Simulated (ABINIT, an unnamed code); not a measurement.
# A GW chain in ABINIT: CsI (Pm-3m), part 2 of 2

Wanted: ground state, empty states, screening and self-energy for CsI (Pm-3m).

ABINIT 10.8.3.22 (patched build); LDA and many-body steps on it, plane waves. Known limits of the many-body steps: not at the basis limit; no spin-orbit coupling; coarse k mesh.

So far. Step 2 (Ground state): The gap is indirect, with the least direct gap 0.09 eV higher. Step 3 (Bands along the symmetry lines): The gap is 3.524 eV, as in the run before at this level.

**4. Empty states on the mesh, 2×2×2 mesh, 178 bands**

Level of this step: DFT, LDA, plane waves, norm-conserving pseudopotentials (ABINIT).

The sums over transitions need many empty states on a uniform mesh; this step solves for them.

run.abi reads:

```
acell 3*1.0 Angstrom
rprim 
  4.566700000000 0.000000000000 0.000000000000
  0.000000000000 4.566700000000 0.000000000000
  0.000000000000 0.000000000000 4.566700000000
ntypat 2
znucl 55 53
natom 2
typat 1 2
xred 
  0.000000000000 0.000000000000 0.000000000000
  0.500000000000 0.500000000000 0.500000000000
pp_dirpath "pseudos"
pseudos "Cs.upf, I.upf"
ecut 31
ngkpt 2 2 2
nshiftk 1
shiftk 0 0 0
kptopt 1
chksymbreak 0
iscf -2
irdden 1
istwfk *1
nband 178
nbdbuf 16
tolwfr 1e-09
nstep 60
prtvol 0
indata_prefix "in"
outdata_prefix "out"
tmpdata_prefix "tmp"
```

Started as:

```sh
$ abinit run.abi > log
```

Numbers of over 12 decimals in the logs are rounded to 6 here.

What it wrote:

```text
.Version 10.8.3.22 of ABINIT. v10.8.2 released Aug 2026.

 Symmetries : space group Pm -3 m (#221); Bravais cP (primitive cubic)
[... echo of the input left out ...]
== DATASET  1 ==================================================================
-   mpi_nproc: 1, omp_nthreads: -1 (-1 if OMP is not activated)

--- !DatasetInfo
iteration_state: {dtset: 1, }
dimensions: {natom: 2, nkpt: 4, mband: 178, nsppol: 1, nspinor: 1, nspden: 1, mpw: 5400, }
cutoff_energies: {ecut:  31.0, pawecutdg:  -1.0, }
electrons: {nelect:   1.60000000E+01, charge:   0.00000000E+00, occopt:   1.00000000E+00, tsmear:   1.00000000E-02, }

 Real(R)+Recip(G) space primitive vectors, cartesian coordinates (Bohr,Bohr^-1):
 R(1)=  8.6298123  0.0000000  0.0000000  G(1)=  0.1158774  0.0000000  0.0000000
 R(2)=  0.0000000  8.6298123  0.0000000  G(2)=  0.0000000  0.1158774  0.0000000
 R(3)=  0.0000000  0.0000000  8.6298123  G(3)=  0.0000000  0.0000000  0.1158774
 Unit cell volume ucvol=  6.4269371E+02 bohr^3
 Angles (23,13,12)=  9.00000000E+01  9.00000000E+01  9.00000000E+01 degrees

 getcut: wavevector=  0.0000  0.0000  0.0000  ngfft=  45  45  45
         ecut(hartree)=     31.000   => boxcut(ratio)=   2.03425

--- Pseudopotential description ------------------------------------------------
- Cs Generated using ONCVPSP code by D. R. Hamann
- 55.00000   9.00000  201201                  znucl, zion, pspdat
12 -1012 3 -1 2328                            pspcod,pspxc,lmax,lloc,mmax
     nproj     2     2     2     2
  pspatm : epsatm=   21.68725381
         --- l  ekb(1:nproj) -->
             0    6.247599    0.778427
             1    6.343167    0.797067
             2    3.778962    0.917083
[...]
pspatm: atomic psp has been read  and splines computed

- I Generated using ONCVPSP code by D. R. Hamann
- 53.00000   7.00000  180309                  znucl, zion, pspdat
12 -1012 2 -1 1182                            pspcod,pspxc,lmax,lloc,mmax
     nproj     2     2     2     0
  pspatm : epsatm=   17.18700033
         --- l  ekb(1:nproj) -->
[...]
pspatm: atomic psp has been read  and splines computed

--------------------------------------------------------------------------------

================================================================================
 prteigrs : about to open file out_EIG
 Non-SCF case, kpt    1 (  0.00000  0.00000  0.00000), residuals and eigenvalues=
  9.64E-10  3.64E-10  1.74E-10  2.99E-10  4.58E-10  4.35E-10  6.60E-10  7.62E-10
  2.41E-10  4.92E-10  7.52E-10  3.69E-10  5.88E-10  6.90E-10  4.41E-10  6.39E-10
  7.95E-11  1.85E-10  4.44E-10  1.12E-10  2.46E-10  5.65E-10  2.78E-10  1.38E-10
[...]
4.80E-06  9.07E-05
 -7.0512E-01 -3.5072E-01 -2.1357E-01 -2.1357E-01 -2.1357E-01  4.1655E-02
  4.1655E-02  4.1655E-02  1.7439E-01  1.9144E-01  1.9144E-01  3.2851E-01
  3.2851E-01  3.2851E-01  4.1929E-01  4.1929E-01  4.5970E-01  4.5970E-01
[...]
2.6871E+00  2.7287E+00  2.7287E+00  2.7287E+00  2.7330E+00  2.7330E+00
  2.7424E+00  2.7721E+00  2.7721E+00  2.7822E+00  2.7822E+00  2.7822E+00
  2.8160E+00  2.8160E+00  2.8160E+00  2.8831E+00
 prteigrs : prtvol=0 or 1, do not print more k-points.

--- !ResultsGS
iteration_state: {dtset: 1, }
comment   : Summary of ground state results
lattice_vectors:
- [  8.6298123,   0.0000000,   0.0000000, ]
- [  0.0000000,   8.6298123,   0.0000000, ]
- [  0.0000000,   0.0000000,   8.6298123, ]
lattice_lengths: [   8.62981,    8.62981,    8.62981, ]
lattice_angles: [ 90.000,  90.000,  90.000, ] # degrees, (23, 13, 12)
lattice_volume:   6.4269371E+02
convergence: {deltae:  0.000E+00, res2:  0.000E+00, residm:  9.952E-10, diffor:  0.000E+00, }
etotal    :  -3.65679244E+01
entropy   :   0.00000000E+00
fermie    :   4.48929703E-02
cartesian_stress_tensor: null
pressure_GPa: null
xred      :
- [  0.0000E+00,   0.0000E+00,   0.0000E+00, Cs]
- [  5.0000E-01,   5.0000E-01,   5.0000E-01,  I]
cartesian_forces: null
force_length_stats: {min: null, max: null, mean: null, }

 Integrated electronic density in atomic spheres:
 ------------------------------------------------
 Atom  Sphere_radius  Integrated_density
[...]
================================================================================

 ----iterations are completed or convergence reached----

 Mean square residual over all n,k,spin=   44.416E-11; max=  99.522E-11
 reduced coordinates (array xred) for    2 atoms
       0.000000000000      0.000000000000      0.000000000000
       0.500000000000      0.500000000000      0.500000000000

 cartesian coordinates (angstrom) at end:
    1      0.000000     0.000000     0.000000
    2      2.283350     2.283350     2.283350
 length scales=  1.889726125908  1.889726125908  1.889726125908 bohr
              =  1.000000000000  1.000000000000  1.000000000000 angstroms
 prteigrs : about to open file out_EIG
 Eigenvalues (hartree) for nkpt=   4  k points:
 kpt#   1, nband=178, wtk=  0.12500, kpt=  0.0000  0.0000  0.0000 (reduced coord)
[...]
2.68706    2.68706    2.68706    2.72867    2.72867    2.72867    2.73303    2.73303
   2.74243    2.77206    2.77206    2.78217    2.78217    2.78217    2.81595    2.81595
   2.81596    2.88314
 prteigrs : prtvol=0 or 1, do not print more k-points.

== END DATASET(S) ==============================================================
================================================================================

 -outvars: echo values of variables after computation  --------
            nband         178
             nkpt           4
          spgroup         221
 [... the other variables as echoed above ...]

 Calculation completed.
```

Numbers from this step:

* gap: 3.524 eV
* k of the valence top: 0.5, 0.5, 0
* k of the conduction bottom: 0, 0, 0
* least direct gap: 3.612 eV
* k points computed: 4
* lowest point of the top converged band, above the valence top: 71.8971 eV

On this mesh the gap is 3.524 eV.

**5. Screening, 2×2×2 mesh, 162 bands, screening to 176.9 eV**

The RPA dielectric matrix is built and inverted for each q.

This step: RPA screening on LDA, plane waves, norm-conserving pseudopotentials.

run.abi, as its differences from that of step 4:

```diff
@@ -20,10 +20,11 @@
 chksymbreak 0
-iscf -2
-irdden 1
 istwfk *1
-nband 178
-nbdbuf 16
-tolwfr 1e-09
-nstep 60
-prtvol 0
+occopt 1
+irdwfk 1
+optdriver 3
+nband 162
+ecuteps 6.5
+inclvkb 2
+awtr 1
+symchi 1
 indata_prefix "in"
```

Started as:

```sh
$ abinit run.abi > log
```

What it wrote:

```text
.Version 10.8.3.22 of ABINIT. v10.8.2 released Aug 2026.

 Symmetries : space group Pm -3 m (#221); Bravais cP (primitive cubic)
[... echo of the input left out ...]
== DATASET  1 ==================================================================
-   mpi_nproc: 1, omp_nthreads: -1 (-1 if OMP is not activated)

--- !DatasetInfo
iteration_state: {dtset: 1, }
dimensions: {natom: 2, nkpt: 4, mband: 162, nsppol: 1, nspinor: 1, nspden: 1, mpw: 5400, }
cutoff_energies: {ecut:  31.0, pawecutdg:  -1.0, }
electrons: {nelect:   1.60000000E+01, charge:   0.00000000E+00, occopt:   1.00000000E+00, tsmear:   1.00000000E-02, }

 SCREENING: Calculation of the susceptibility and dielectric matrices

 Based on a program developped by R.W. Godby, V. Olevano, G. Onida, and L. Reining.
 Incorporated in ABINIT by V. Olevano, G.-M. Rignanese, and M. Torrent.
.Using double precision arithmetic ; gwpc =  8

[... cell and pseudopotentials left out ...]
--------------------------------------------------------------------------------

 ==== K-mesh for the wavefunctions ====
 Number of points in the irreducible wedge :     4
[... list of points left out ...]
 Together with 48 symmetry operations and time-reversal symmetry
 yields     8 points in the full Brillouin Zone.

 ==== Q-mesh for the screening function ====
 Number of points in the irreducible wedge :     4
[... list of points left out ...]
 Together with 48 symmetry operations and time-reversal symmetry
 yields     8 points in the full Brillouin Zone.

 setmesh: FFT mesh size selected  =    32x   32x   32
          total number of points  =        32768

 vcoul_init : cutoff-mode = AUXILIARY_FUNCTION
 q-points for optical limit:   1
     1)      0.000010    0.000020    0.000030

- screening: taking advantage of time-reversal symmetry
- Maximum band index for partially occupied states nbvw = 8
- Remaining bands to be divided among processors   nbcw = 154
- Number of bands treated by each node ~154

 Number of electrons calculated from density =   16.0000; Expected =   16.0000
 average of density, n =  0.024895
 r_s =    2.1245
 omega_plasma =   15.2200 [eV]

 calculating chi0 at frequencies [eV] :
  1    0.000000E+00    0.000000E+00
  2    0.000000E+00    1.521996E+01

--------------------------------------------------------------------------------
  q-point number  1        q = ( 0.000000, 0.000000, 0.000000) [r.l.u.]
--------------------------------------------------------------------------------
[... chi0 elements left out ...]
 For q-point:  0.000010 0.000020 0.000030
  dielectric constant =   4.1979
  dielectric constant without local fields =   5.0178

  Average fulfillment of the sum rule on Im[epsilon] for q-point    1 :     94.67  [%]
[... wings left out ...]
  q-point number  2        q = ( 0.500000, 0.000000, 0.000000) [r.l.u.]
--------------------------------------------------------------------------------
[... chi0 elements left out ...]
  Average fulfillment of the sum rule on Im[epsilon] for q-point    2 :    100.66  [%]

 [... 2 further q-points ...]
```

This step gave:

- ε∞ with local fields, on this mesh, along the program's q direction: 4.198
- the same without local fields: 5.018
- plasma frequency: 15.22 eV
- plane waves in the screening matrix: 485

Local fields lower ε∞ by 16 %. On a Γ-centred mesh this coarse the value itself is usually too large, while a short band sum pulls it down.

**6. Self-energy, 2×2×2 mesh, 162 bands, screening to 176.9 eV**

The self-energy is evaluated for the states that the input lists, and the levels follow from it, in one-shot runs by the linearised quasiparticle equation.

This step: G0W0 on LDA, plane waves, norm-conserving pseudopotentials.

run.abi, as its differences from that of step 5:

```diff
@@ -23,8 +23,17 @@
 irdwfk 1
-optdriver 3
+optdriver 4
 nband 162
+gwcalctyp 0
+ecutsigx 31
+symsigma 1
+nkptgw 2
+kptgw 
+  0.5000000000 0.5000000000 0.0000000000
+  0.0000000000 0.0000000000 0.0000000000
+bdgw 
+  6 10
+  6 11
 ecuteps 6.5
-inclvkb 2
-awtr 1
-symchi 1
+irdscr 1
+ppmodel 1
 indata_prefix "in"
```

Started as:

```sh
$ abinit run.abi > log
```

What it wrote:

```text
.Version 10.8.3.22 of ABINIT. v10.8.2 released Aug 2026.

 Symmetries : space group Pm -3 m (#221); Bravais cP (primitive cubic)
[... echo of the input left out ...]
== DATASET  1 ==================================================================
-   mpi_nproc: 1, omp_nthreads: -1 (-1 if OMP is not activated)

--- !DatasetInfo
iteration_state: {dtset: 1, }
dimensions: {natom: 2, nkpt: 4, mband: 162, nsppol: 1, nspinor: 1, nspden: 1, mpw: 5400, }
cutoff_energies: {ecut:  31.0, pawecutdg:  -1.0, }
electrons: {nelect:   1.60000000E+01, charge:   0.00000000E+00, occopt:   1.00000000E+00, tsmear:   1.00000000E-02, }

 SIGMA: Calculation of the GW corrections

 Based on a program developped by R.W. Godby, V. Olevano, G. Onida, and L. Reining.
 Incorporated in ABINIT by V. Olevano, G.-M. Rignanese, and M. Torrent.
.Using double precision arithmetic ; gwpc =  8

[... cell and pseudopotentials left out ...]
--------------------------------------------------------------------------------

 ==== K-mesh for the wavefunctions ====
 Number of points in the irreducible wedge :     4
[... list of points left out ...]
 Together with 48 symmetry operations and time-reversal symmetry
 yields     8 points in the full Brillouin Zone.

 ==== Q-mesh for screening function ====
 Number of points in the irreducible wedge :     4
[... list of points left out ...]
 Together with 48 symmetry operations and time-reversal symmetry
 yields     8 points in the full Brillouin Zone.

 vcoul_init : cutoff-mode = AUXILIARY_FUNCTION
 q-points for optical limit:   1
     1)      0.000010    0.000020    0.000030
 setmesh: FFT mesh size selected  =    45x   45x   45
          total number of points  =        91125

 Number of electrons calculated from density =   16.0000; Expected =   16.0000
 average of density, n =  0.024895
 r_s =    2.1245
 omega_plasma =   15.2200 [eV]

 === KS Band Gaps ===
  >>>> For spin  1
   Minimum direct gap =   3.6119 [eV], located at k-point      :   0.0000  0.0000  0.0000
   Fundamental gap    =   3.5238 [eV], Top of valence bands at :   0.5000  0.5000  0.0000
                                       Bottom of conduction at :   0.0000  0.0000  0.0000
 SIGMA fundamental parameters:
 PLASMON POLE MODEL  1
 number of plane-waves for SigmaX                 5257
 number of plane-waves for SigmaC and W            485
 number of plane-waves for wavefunctions          5257
 number of bands                                   162
 number of independent spin polarizations            1
 number of spinorial components                      1
 number of k-points in IBZ                           4
 number of q-points in IBZ                           4
 number of symmetry operations                      48
 number of k-points in BZ                            8
 number of q-points in BZ                            8
 number of frequencies for dSigma/dE                 9
 frequency step for dSigma/dE [eV]                0.25
 number of omega for Sigma on real axis              0
 max omega for Sigma on real axis  [eV]           0.00
 zcut for avoiding poles [eV]                     0.10

 EPSILON^-1 parameters (SCR file):
 dimension of the eps^-1 matrix on file            485
 dimension of the eps^-1 matrix used               485
 number of plane-waves for wavefunctions          5257
 number of bands                                   162
 number of q-points in IBZ                           4
 number of frequencies                               2
 number of real frequencies                          1
 number of imag frequencies                          1

 matrix elements of self-energy operator (all in [eV])

 Perturbative Calculation

--- !SelfEnergy_ee
iteration_state: {dtset: 1, }
kpoint     : [   0.500,    0.500,    0.000, ]
spin       : 1
KS_gap     :    4.002
QP_gap     :    5.917
Delta_QP_KS:    1.915
data: !SigmaeeData |
     Band     E0 <VxcDFT>   SigX SigC(E0)      Z dSigC/dE  Sig(E)    E-E0       E
        6   0.350 -10.663 -13.698   1.610   0.794  -0.260 -11.794  -1.131  -0.781
        7   0.350 -10.663 -13.698   1.610   0.794  -0.260 -11.794  -1.131  -0.781
        8   1.222 -11.107 -14.121   1.628   0.796  -0.256 -12.211  -1.103   0.118
        9   5.224  -7.252  -2.994  -3.280   0.831  -0.204  -6.440   0.812   6.036
       10   5.954  -7.778  -3.378  -3.315   0.829  -0.206  -6.878   0.900   6.854

--- !SelfEnergy_ee
iteration_state: {dtset: 1, }
kpoint     : [   0.000,    0.000,    0.000, ]
spin       : 1
KS_gap     :    3.612
QP_gap     :    5.581
Delta_QP_KS:    1.969
data: !SigmaeeData |
     Band     E0 <VxcDFT>   SigX SigC(E0)      Z dSigC/dE  Sig(E)    E-E0       E
        6   1.133 -11.097 -14.092   1.608   0.796  -0.256 -12.202  -1.104   0.029
        7   1.133 -11.097 -14.092   1.608   0.796  -0.256 -12.202  -1.104   0.029
        8   1.133 -11.097 -14.092   1.608   0.796  -0.256 -12.202  -1.104   0.029
        9   4.745  -7.332  -2.931  -3.363   0.833  -0.200  -6.467   0.865   5.611
       10   5.209  -7.250  -3.012  -3.253   0.830  -0.205  -6.432   0.817   6.027
       11   5.209  -7.250  -3.012  -3.253   0.830  -0.205  -6.432   0.817   6.027

== END DATASET(S) ==============================================================
================================================================================

 -outvars: echo values of variables after computation  --------
           etotal      0.0000000000E+00
            nband         162
             nkpt           4
          spgroup         221
 [... the other variables as echoed above ...]

 Calculation completed.
```

Numbers from this step:

| Quantity | Value |
| --- | --- |
| G0W0 gap on the points computed | 5.493 eV |
| starting gap on the mesh | 3.524 eV |
| k of the valence top | 0.5, 0.5, 0 |
| k of the conduction bottom | 0, 0, 0 |
| Z at the valence top | 0.796 |
| Z at the conduction bottom | 0.833 |
| least direct G0W0 gap on the computed points | 5.582 eV |

The gap on the mesh goes from 3.52 eV to 5.49 eV, a correction of +1.97 eV.

Limits: finite bands, cutoff and mesh; no spin-orbit coupling; coarse k mesh. v1 is the top filled band, c1 the lowest empty one. The levels before and after the correction (eV, zero at the valence-band top of each column):

```
           conduction bottom  valence top
Kohn-Sham               3.52         0.00
     G0W0               5.49         0.00
```

|  | level | energy (eV) |
| --- | --- | --- |
| Kohn-Sham | (0.5 0.5 0) v3-v2 | -0.872 |
| Kohn-Sham | (0.5 0.5 0) v1 | 0.000 |
| Kohn-Sham | (0.5 0.5 0) c1 | 4.002 |
| Kohn-Sham | (0.5 0.5 0) c2 | 4.733 |
| Kohn-Sham | Γ v3-v1 | -0.088 |
| Kohn-Sham | Γ c1 | 3.524 |
| Kohn-Sham | Γ c2-c3 | 3.988 |
| G0W0 | (0.5 0.5 0) v3-v2 | -0.899 |
| G0W0 | (0.5 0.5 0) v1 | 0.000 |
| G0W0 | (0.5 0.5 0) c1 | 5.918 |
| G0W0 | (0.5 0.5 0) c2 | 6.736 |
| G0W0 | Γ v3-v1 | -0.089 |
| G0W0 | Γ c1 | 5.493 |
| G0W0 | Γ c2-c3 | 5.909 |

**8. What came out**

| Quantity | Value |
| --- | --- |
| LDA gap | 3.52 eV, indirect |
| G0W0 gap on the mesh | 5.49 eV |
| GW settings | 2×2×2 mesh, 162 bands, screening to 176.9 eV, Godby-Needs plasmon pole |
| known limits | not at the basis limit; no spin-orbit coupling; coarse k mesh |

What this shows: G0W0 moves the gap on the mesh from 3.52 eV to 5.49 eV (+1.97 eV), with Z of 0.80 and 0.83 at the edges. Local fields lower the RPA ε∞ on this mesh from 5.02 to 4.20; a Γ-centred mesh this coarse tends to raise both, most where the direct gap is narrow, while a short band sum lowers them. Only 2 of the mesh's irreducible points were corrected, so a valley elsewhere could overtake. Bands and cutoff are finite, so the gap is not at the basis limit. The miss can reach some tenths of an eV and take either sign; the mesh is an error of its own. In the G0W0 run levels were corrected at 2 k points alone, so a gap called «on the mesh» is the least over those, and an edge elsewhere would be missed. The 2×2×2 mesh is coarse for this cell, which bears on the long-range parts of exchange and screening. The many-body steps are scalar-relativistic: spin-orbit coupling is not in them.

[Paths, hosts, dates, memory and timing lines, banners, echoed tables and standing remarks are left out of the program output.]

[Logs are printed without paths, hosts, clocks, repeated set-up lines and the standing remarks that a program may print on its own settings, such as how far it seeks lower states.]

[Runs of the session that timed out or met a known fault of the program may be left out.]

[Hosts, paths, dates, database ids (printed as entryN), source tags and the programs' standing remarks are cut or masked in the printed files.]

[G0W0 gaps are taken among the corrected bands and points alone; a level outside them can change the order at an edge.]

[Where the unnamed code stands beside ABINIT at settings called matched, ABINIT's density can come from a denser mesh and the files from another edition; pairs whose starting gaps differed by over 0.03 eV were left out, so agreement reads better than it is.]
